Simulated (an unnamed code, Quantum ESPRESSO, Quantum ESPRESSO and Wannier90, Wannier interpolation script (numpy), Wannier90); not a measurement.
# AgPd: intrinsic spin Hall effect

Wanted: a Wannier model of AgPd with spin–orbit coupling and its spin Hall conductivity.

Main program and level: Quantum ESPRESSO and Wannier90; PBE, plane waves, spinors with spin–orbit coupling; Wannier interpolation.

Most raw output is cut from this account.

In doubt: a PseudoDojo file used here is known to give poor structures and forces, which bears on pressures, cells, forces and phonons.

## Step 1: Starting point

The structure is hexagonal, space group P-6m2 (No. 187). The conventional cell has a = 2.814 Å, b = 2.814 Å, c = 4.679 Å, α = 90.00°, β = 90.00°, γ = 120.00°. Ag has 6 Ag at 2.81 Å and 6 Pd at 2.85 Å nearest. Nearest to Pd lie 6 Pd at 2.81 Å and 6 Ag at 2.85 Å. Farther neighbours are not listed.

The cell is taken from the Materials Project. The cell comes from a database of computed structures and need not be a phase that has been made.

## Step 2: SCF on spinors

A spin Hall current needs spin–orbit coupling here, so the states are spinors from the start. The run fixes the density and the energy scale for the windows of the Wannier step.

Contents of scf.in:

```
&control
  calculation = 'scf', prefix = 'w', outdir = './tmp', pseudo_dir = './pseudo'
/
&system
  ibrav = 0, nat = 2, ntyp = 2
  ecutwfc = 70
  occupations = 'smearing', smearing = 'fd', degauss = 0.003675
  nbnd = 55
  noncolin = .true., lspinorb = .true.
/
&electrons
  conv_thr = 1e-09, mixing_beta = 0.7, mixing_mode = 'plain', electron_maxstep = 100
/
CELL_PARAMETERS angstrom
 2.81408084 0.00000000 0.00000000
 -1.40704042 2.43706550 0.00000000
 0.00000000 0.00000000 4.67899081
ATOMIC_SPECIES
 Ag 1.0 Ag.upf
 Pd 1.0 Pd.upf
ATOMIC_POSITIONS crystal
 Ag 0.00000000 0.00000000 0.50000000
 Pd 0.66666667 0.33333333 0.00000000
K_POINTS automatic
 12 12 6 0 0 0
```

On the command line:

```sh
$ OMP_NUM_THREADS=1 mpirun -n 2 pw.x -nk 2 -in scf.in > scf.out
```

Wall time 2.3 min (2 MPI ranks of Arm Neoverse V1, shared host); 4.6 min of CPU time.

This step gave:

| Property | Result |
| --- | --- |
| Fermi energy | 18.11 eV |

The run, held to time reversal, converged; its Fermi energy lies at 18.11 eV on this program's zero.

## Step 3: Reference path

A path that lies mostly off the mesh serves as the test of the interpolation.

Contents of bands.in:

```
&control
  calculation = 'bands', prefix = 'w', outdir = './tmp', pseudo_dir = './pseudo', verbosity = 'low'
/
&system
  ibrav = 0, nat = 2, ntyp = 2
  ecutwfc = 70
  occupations = 'smearing', smearing = 'fd', degauss = 0.003675
  nbnd = 55
  noncolin = .true., lspinorb = .true.
/
&electrons
  conv_thr = 1e-09, mixing_beta = 0.7, mixing_mode = 'plain', electron_maxstep = 100, diago_full_acc = .true.
/
CELL_PARAMETERS angstrom
 2.81408084 0.00000000 0.00000000
 -1.40704042 2.43706550 0.00000000
 0.00000000 0.00000000 4.67899081
ATOMIC_SPECIES
 Ag 1.0 Ag.upf
 Pd 1.0 Pd.upf
ATOMIC_POSITIONS crystal
 Ag 0.00000000 0.00000000 0.50000000
 Pd 0.66666667 0.33333333 0.00000000
K_POINTS crystal_b
6
 0.00000000 0.00000000 0.00000000 10
 0.50000000 -0.00000000 0.00000000 10
 0.33333333 0.33333333 0.00000000 10
 0.00000000 0.00000000 0.00000000 10
 0.00000000 0.00000000 0.50000000 10
 0.50000000 -0.00000000 0.50000000 10
```

On the command line:

```sh
$ OMP_NUM_THREADS=1 mpirun -n 2 pw.x -nk 2 -in bands.in > bands.out
```

The job ended after 66 s (2 MPI ranks; 2.2 min of CPU time).

## Step 4: States on the Wannier mesh

This interface needs every point of a uniform mesh, without symmetry, and many empty states for the outer window.

Contents of nscf.in:

```
&control
  calculation = 'nscf', prefix = 'w', outdir = './tmp', pseudo_dir = './pseudo', verbosity = 'low'
/
&system
  ibrav = 0, nat = 2, ntyp = 2
  ecutwfc = 70
  occupations = 'smearing', smearing = 'fd', degauss = 0.003675
  nbnd = 90
  noncolin = .true., lspinorb = .true.
  nosym = .true., noinv = .true.
/
&electrons
  conv_thr = 1e-09, mixing_beta = 0.7, mixing_mode = 'plain', electron_maxstep = 100, diago_full_acc = .true.
/
CELL_PARAMETERS angstrom
 2.81408084 0.00000000 0.00000000
 -1.40704042 2.43706550 0.00000000
 0.00000000 0.00000000 4.67899081
ATOMIC_SPECIES
 Ag 1.0 Ag.upf
 Pd 1.0 Pd.upf
ATOMIC_POSITIONS crystal
 Ag 0.00000000 0.00000000 0.50000000
 Pd 0.66666667 0.33333333 0.00000000
K_POINTS crystal
108
 0.0000000000 0.0000000000 0.0000000000 0.00925926
 0.0000000000 0.0000000000 0.3333333333 0.00925926
 0.0000000000 0.0000000000 0.6666666667 0.00925926
 ... (the rest of the uniform mesh)
```

On the command line:

```sh
$ OMP_NUM_THREADS=1 mpirun -n 2 pw.x -nk 2 -in nscf.in > nscf.out
```

Elapsed: 4.5 min, on 2 MPI ranks.

## Step 5: Overlaps, projections and spin matrices

Overlaps between neighbouring points give spreads and the position operator; the spin matrices serve the spin current.

Contents of pw2wan.in:

```
&inputpp
  outdir = './tmp', prefix = 'w', seedname = 'w'
  write_mmn = .true., write_amn = .true., write_spn = .true., spn_formatted = .true.
/
```

On the command line:

```sh
$ OMP_NUM_THREADS=1 mpirun -n 2 pw2wannier90.x -in pw2wan.in > pw2wannier90.out
```

Elapsed: 72 s, on 2 MPI ranks.

## Step 6: Wannier90

The subspace is chosen for smoothness across the zone with the frozen states kept; with no localisation steps the functions are the projections of the trial orbitals on that subspace.

Contents of w.win:

```
num_wann = 36
num_bands = 74
exclude_bands = 1-16
dis_win_max = 58.73
dis_froz_max = 21.11
dis_num_iter = 100
dis_conv_tol = 1e-7
dis_mix_ratio = 0.8
num_iter = 0
conv_tol = 1e-6
conv_window = 4
num_print_cycles = 50
guiding_centres = true
spinors = true
spn_formatted = true
write_u_matrices = true
begin projections
f=0.000000,0.000000,0.500000:s;p;d
f=0.666667,0.333333,0.000000:s;p;d
end projections
begin unit_cell_cart
ang
 2.81408084 0.00000000 0.00000000
 -1.40704042 2.43706550 0.00000000
 0.00000000 0.00000000 4.67899081
end unit_cell_cart
begin atoms_frac
Ag 0.00000000 0.00000000 0.50000000
Pd 0.66666667 0.33333333 0.00000000
end atoms_frac
mp_grid = 6 6 3
begin kpoints
 0.0000000000 0.0000000000 0.0000000000
 0.0000000000 0.0000000000 0.3333333333
 0.0000000000 0.0000000000 0.6666666667
 ... (the rest of the uniform mesh)
end kpoints
```

On the command line:

```sh
$ OMP_NUM_THREADS=1 mpirun -n 2 wannier90.x w > wannier90.out
```

Hardware: 2 MPI ranks.

Numbers from this step:

| Property | Result |
| --- | --- |
| gauge-invariant spread | 26.07 Å² |
| diagonal spread | 0.01273 Å² |
| off-diagonal spread | 19.44 Å² |
| total spread | 45.52 Å² |

## Step 7: Check of the interpolation

Before any sum the model is held against the path.

Contents of w.win:

```
(the same file with)
geninterp = true
```

On the command line:

```sh
$ OMP_NUM_THREADS=1 postw90.x w > geninterp.out
```

Wannier model against the run's bands. Electronic bands along the path, in eV, zero at the Fermi level; # counts the bands kept:

```
  point    #19    #20    #21    #22    #23    #24
      Γ  -0.84  -0.84  -0.61  -0.61   0.33   0.33
halfway  -1.22  -1.22  -0.71  -0.71   4.59   4.59
      M   0.08   0.08   1.45   1.45   3.48   3.48
halfway  -0.83  -0.74   2.65   2.69   4.06   4.10
      K  -1.14  -1.09   4.96   4.97   5.23   5.31
halfway  -0.87  -0.84  -0.61  -0.60   5.69   5.69
      Γ  -0.84  -0.84  -0.61  -0.61   0.33   0.33
halfway  -1.40  -1.40  -0.82  -0.82  -0.65  -0.62
      A  -1.86  -1.86  -0.87  -0.87  -0.68  -0.68
halfway  -1.05  -1.05  -0.86  -0.86  -0.41  -0.41
      L   0.09   0.09   1.48   1.48   2.17   2.17
```

The same for DFT:

```
point    #19    #20    #21    #22    #23    #24
    Γ  -0.84  -0.84  -0.61  -0.61   0.33   0.33
    M   0.08   0.08   1.45   1.45   3.35   3.35
    K  -1.14  -1.09   4.62   4.71   4.79   4.80
    Γ  -0.84  -0.84  -0.61  -0.61   0.33   0.33
    A  -1.86  -1.86  -0.87  -0.87  -0.68  -0.68
    L   0.09   0.09   1.51   1.51   2.17   2.17
```

Numbers from this step:

```
miss along the path near the Fermi energy, r.m.s.  : 0.0209 eV
miss along the path near the Fermi energy, largest : 0.125 eV
```

## Step 8: Berry-phase sums

The spin Berry curvature peaks sharply where spin–orbit coupling splits states near the Fermi energy, so the sum is repeated on finer meshes, and a temperature smooths the occupation step.

A script takes Wannier90's subspace and gauge as they are, with no iterations of its own, and reads the exact spin matrices. Pairs of states closer than 0.02 eV are damped in the spin and orbital sums (the key broadening serves the optics alone). Meshes are rounded to multiples of the Wannier mesh, and the results are averaged over the point group, which imposes its zeros and equalities. The key l_leaves_out drops the listed p shells from the orbital operator. 

Contents of berry.in:

```
seed = w
model = wannier90
reduce_mesh = true
fermi_energy = 18.11032
temperature = 300
threads = 2
electrons = 21
meshes = 24 24 12  48 48 24  72 72 36
outer_window = 10.64 58.73
frozen_window = 10.64 21.11
l_leaves_out = 2 5  # p shells of the metals
broadening = 0.2
plane = -0.5 -0.0 -0.5  1 0 0  0 0 1
plane_points = 61
node_window = 0.2
node_mesh = 14
```

On the command line:

```sh
$ python berry.py berry.in
```

Run time: 63 s. Hardware: 2 threads; peak memory 0.49 GiB.

Counting electrons on the dense mesh moves the Fermi energy by -59 meV from the typed one; the mesh and smearing of the self-consistent run and the miss of the model all enter. All sums of the script use the moved value.

The model follows the run's bands within 1.5 eV of the Fermi energy to 21 meV r.m.s. and 125 meV at worst, inside the 50 and 400 meV that were set as limits.

On the meshes from coarse to fine the spin Hall component z:xy at 300 K reads 659, 808 and 885 (hbar/e) S/cm. The last step changes it by about 9 %.

T = 300 K, mesh [72, 72, 36]. Table of spin Hall conductivity by shift of the Fermi energy, zero at the neutral filling; values in (hbar/e) S/cm:

```
shift of the Fermi energy (eV)   z:xy   x:yz  y:zx
                         -1.50    104   -140   788
                         -1.40    114   -118   977
                         -1.30  -42.5   -232  1041
                         -1.20  -70.9  -22.7   812
                         -1.10    449    442   573
                         -1.00    760    940   554
                         -0.90    243    772   386
                         -0.80   78.4    735   549
                         -0.65    641    550   514
                         -0.55    726    307   449
                         -0.45    729    330   512
                         -0.35    713    360   524
                         -0.25    872    397   517
                         -0.15   1044    418   543
                         -0.05   1037    508   569
                          0.00    885    470   572
                          0.05    699    522   604
                          0.15    407    419   456
                          0.25    283    402   351
                          0.35    208    350   281
                          0.45    150    329   239
                          0.55    172    301   204
                          0.65    124    280   168
                          0.80    168    233   133
                          0.90    155    212   107
                          1.00    199    152  95.7
                          1.10    148    182  73.7
                          1.20    207   66.8  82.1
                          1.30    140    110  55.5
                          1.40    172   -1.8  73.9
                          1.50    143   20.7  56.1
```

Sign(Ω) log10(1 + |Ω|/Å²), Ω along y of the filled states over k along [1.0, 0.0, 0.0] and k along [0.0, 0.0, 1.0].

Ten even steps from '_' (-1.25) to '@' (1.25), each cell a mean:
```
++++****++**++++++++++++++++++++++++++++++++++++**++****++++
######%%====**++++++++++++++++++++++++++++++++**====%%######
##%%@@##====++++++++++++++++++++++++++++++++++++====##@@%%##
%%%%@@**======++++====++++++++++++++++====++++======**@@%%%%
%%%%@@++================++++++++++++================++@@%%%%
##%%@@++==================++++++++==================++@@%%##
####%%++++==================++++==================++++%%####
**####++++========================================++++####**
****##++++========================================++++##****
++++**++++========================================++++**++++
++++++++++++====================================++++++++++++
==========++++++++++++++++++++++++++++++++++++++++==========
====--====++++++++++++++++++++++++++++++++++++++++====--====
----::====++++++++++++++++++++++++++++++++++++++++====::----
--::::====++++++++++++++++++++++++++++++++++++++++====::::--
::::..====++++++++++++++++++++++++++++++++++++++++====..::::
::..__==++++++++++++++++++++++++++++++++++++++++++++==__..::
....__==++++++++++++++++++++++++++++++++++++++++++++==__....
....__--++++++====++++++++++++++++++++++++====++++++--__....
::..__::++++========++++++++++++++++++++========++++::__..::
::::::..++++--==++++++++++++++++++++++++++++==--++++..::::::
====----==--==++++++++++++++++++++++++++++++++==--==----====
```
Columns: k along [1.0, 0.0, 0.0] from -0.5 to 0.5; rows upwards: k along [0.0, 0.0, 1.0] from -0.5 to 0.5.

Touching points found near the Fermi energy:

```
     k1       k2       k3  lower band of the model  E - EF (eV)  Chern number (0: line or unresolved)
 0.3127   0.0921        0                       21        0.093                                     0
 0.0921   0.3127        0                       21        0.093                                     0
-0.4883        0        0                       19        0.135                                     0
      0  -0.4883        0                       19        0.135                                     0
 0.0686   0.4657   0.3212                       19       -0.176                                     0
 0.4657   0.0686   0.3212                       19       -0.176                                     0
      0  -0.4845     -0.5                       19        0.137                                     0
-0.4845        0      0.5                       19        0.137                                     0
      0  -0.4108  -0.2985                       19       -0.112                                     0
-0.4108        0  -0.2985                       19       -0.112                                     0
 0.4066        0   0.4215                       19       -0.088                                     0
      0   0.4066   0.4215                       19       -0.088                                     0
-0.4657  -0.4657  -0.3212                       19       -0.176                                     0
 -0.411    0.411  -0.3276                       19       -0.096                                     0
  0.411   -0.411  -0.3276                       19       -0.096                                     0
-0.4069   0.4069   0.4165                       19       -0.087                                     0
-0.4657  -0.0686   0.3212                       19       -0.176                                     0
-0.0686  -0.4657   0.3212                       19       -0.176                                     0
 0.4626  -0.4626        0                       19        0.096                                     0
 0.4697  -0.4697        0                       19        0.111                                     0
-0.4697   0.4697        0                       19        0.111                                     0
-0.3473   0.3303  -0.4987                       22        0.138                                     0
 0.3303  -0.3473  -0.4987                       22        0.138                                     0
  0.017  -0.3473  -0.4987                       22        0.138                                     0
-0.3473    0.017  -0.4987                       22        0.138                                     0
 -0.017  -0.3303  -0.4987                       22        0.138                                     0
-0.3303   -0.017  -0.4987                       22        0.138                                     0
```

Lorentzian half width 0.2 eV; sound only where both levels lie in the frozen window. The interband conductivity by photon energy:

```
photon energy (eV)  Re xx = Re yy (S/cm)  Re zz (S/cm)
            0.0000                  1418          2472
            0.2500                  1876          2031
            0.5000                  2154          2043
            0.7500                  2373          2927
            1.0000                  2633          3794
            1.2500                  2862          4187
            1.5000                  3069          4505
            1.7500                  3268          4770
            2.0000                  3524          4837
            2.2500                  3886          4667
            2.5000                  4032          4293
            2.7500                  4023          3943
            3.0000                  3894          3627
            3.2500                  3806          3425
            3.5000                  3764          3358
            3.7500                  3642          3284
            4.0000                  3431          3146
            4.2500                  3238          2999
            4.5000                  3113          2834
            4.7500                  3023          2687
            5.0000                  2887          2565
            5.2500                  2748          2463
            5.5000                  2616          2348
            5.7500                  2471          2211
            6.0000                  2306          2067
```

## Step 9: Spin Hall conductivity by postw90

postw90 gives one component by its own formula, as a check of size and sign.

Contents of w.win:

```
(the same file with)
berry = true
berry_task = shc
shc_method = qiao
berry_kmesh = 18 18 9
shc_alpha = 2
shc_beta = 3
shc_gamma = 1
kubo_adpt_smr = false
kubo_smr_fixed_en_width = 0.02
fermi_energy_min = 17.1103
fermi_energy_max = 19.1103
fermi_energy_step = 0.1
```

On the command line:

```sh
$ OMP_NUM_THREADS=1 mpirun -n 2 postw90.x w > shc.out
```

T = 0 K, mesh [18, 18, 9]. Spin Hall conductivity, x:yz against shift of the Fermi energy, zero at the Fermi energy typed for the model:

```
shift of the Fermi energy (eV)  spin Hall conductivity, x:yz ((hbar/e) S/cm)
                        -1.000                                          1291
                        -0.900                                           695
                        -0.800                                           174
                        -0.700                                           194
                        -0.600                                           795
                        -0.500                                           627
                        -0.400                                           331
                        -0.300                                           320
                        -0.200                                           337
                        -0.100                                           397
                         0.000                                           557
                         0.100                                           238
                         0.200                                           413
                         0.300                                          -5.6
                         0.400                                           143
                         0.500                                           271
                         0.600                                           134
                         0.700                                           135
                         0.800                                           126
                         0.900                                           119
                         1.000                                          1891
```

The scan is centred on the Fermi energy typed for the model. At zero temperature and on this coarse mesh it is a rough check: at zero shift it gives 557, and the dense sum at 300 K gave 470 for this component, at a Fermi energy moved by -59 meV.

## Step 10: A check by hand

The volume an atom is 16.04 Å³, and its cube root, d = 2.52 Å, serves as a length scale. One conductance quantum over that length gives (e²/h)/d = 3.874×10⁻⁵ S / 2.52×10⁻⁸ cm = 1537 S/cm. The computed 885 (ħ/e) × S/cm is 0.58 of that. For a sample with a resistivity of 50 μΩ cm (σ = 2×10⁴ S/cm, a value assumed for the example) the spin Hall angle, θ = (2e/ħ) σ_s/σ, would be 2 × 885/20000 = 8.8 %; authors who leave out the factor 2 quote half of that.

## Step 11: Outcome

* spin Hall conductivity z:xy (spin:current,field) at 300 K: 885 (hbar/e) S/cm
* Wannier functions: 36, miss along the path 21 meV r.m.s. near the Fermi energy

What this shows: The spin Hall conductivity z:xy is 885 (hbar/e) S/cm, a sizeable value. Within ±1.0 eV this spin Hall component is largest in size, about 1072, with the Fermi energy shifted by -0.10 eV; away from zero shift the mesh wasn't checked. Along the transition series the intrinsic spin Hall conductivity tends to be negative up to about seven s and d electrons an atom and positive beyond, following the sign of L·S. This crystal has 10, and its sign follows the trend. The curvature on the map reaches about 55 Å². Only the intrinsic part is computed; wherever there are carriers, scattering adds side-jump and skew parts of either sign. The cell comes from a database of computed structures and need not be a phase that has been made.

[Logs and program files are shortened in this print: banners, set-up blocks, solver, clock and traceback lines can be left out without a mark of their own.]

[Logs are printed without paths, hosts, clocks, repeated set-up lines and the standing remarks that a program may print on its own settings, such as how far it seeks lower states.]

[Hosts, paths, dates, database ids (printed as entryN), source tags and the programs' standing remarks are cut or masked in the printed files.]

[Where a cell is said to come from a database of computed structures, the database is the Materials Project.]

[Lattice constants of own cells that a recipe calls measured were typed without a cited source.]

[This study's Quantum ESPRESSO runs used version 7.5.]
